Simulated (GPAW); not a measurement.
Planning a run of GPAW 26.7.0 on WSe2 (P6_3/mmc). The input:

```python
import json
import numpy as np
from gpaw.mpi import world
from gpaw import GPAW

calc = GPAW('gs.gpw').fixed_density(kpts={'size': (9, 9, 2), 'gamma': True},
    nbands=187,
    convergence={'bands': 161},
    txt='nscf.txt')
calc.write('full.gpw', mode='all')
res = {}
kpts = calc.get_ibz_k_points()
res['kpts'] = kpts
res['eigenvalues'] = [calc.get_eigenvalues(kpt=k) for k in range(len(kpts))]
res['n_electrons'] = calc.get_number_of_electrons()

if world.rank == 0:
    with open('result.json', 'w') as f:
        json.dump(res, f, default=lambda x: x.tolist())
```

The database entry behind the starting cell differs from later determinations by our own check (a about 0.2 % long), so it need not match the best structure at ambient conditions.

```sh
mpirun -n 4 gpaw python run.py
```

The stored states that it reads are on a 9×9×2 mesh. Symmetry: P6_3/mmc, No. 194, hexagonal system. Conventional cell: a = 3.290 Å, b = 3.290 Å, c = 12.970 Å, α = 90.00°, β = 90.00°, γ = 120.00°. Nearest to W lie 6 Se at 2.53 Å. Nearest to Se lie 3 W at 2.53 Å. Farther neighbours and most contacts between anions are not listed.

**Question.** How long will it take on 4 MPI ranks of Arm Neoverse V1, shared host, and how much memory?

It took 1.8 min; on shared hardware allow 54 s to 3.6 min. Peak host memory was 1.1 GiB.

[Paths, hosts, dates, memory and timing lines, banners, echoed tables and standing remarks are left out of the program output.]

[Logs are printed without paths, hosts, clocks, repeated set-up lines and the standing remarks that a program may print on its own settings, such as how far it seeks lower states.]

[Runs of the session that timed out or met a known fault of the program may be left out.]

[Hosts, paths, dates, database ids (printed as entryN), source tags and the programs' standing remarks are cut or masked in the printed files.]
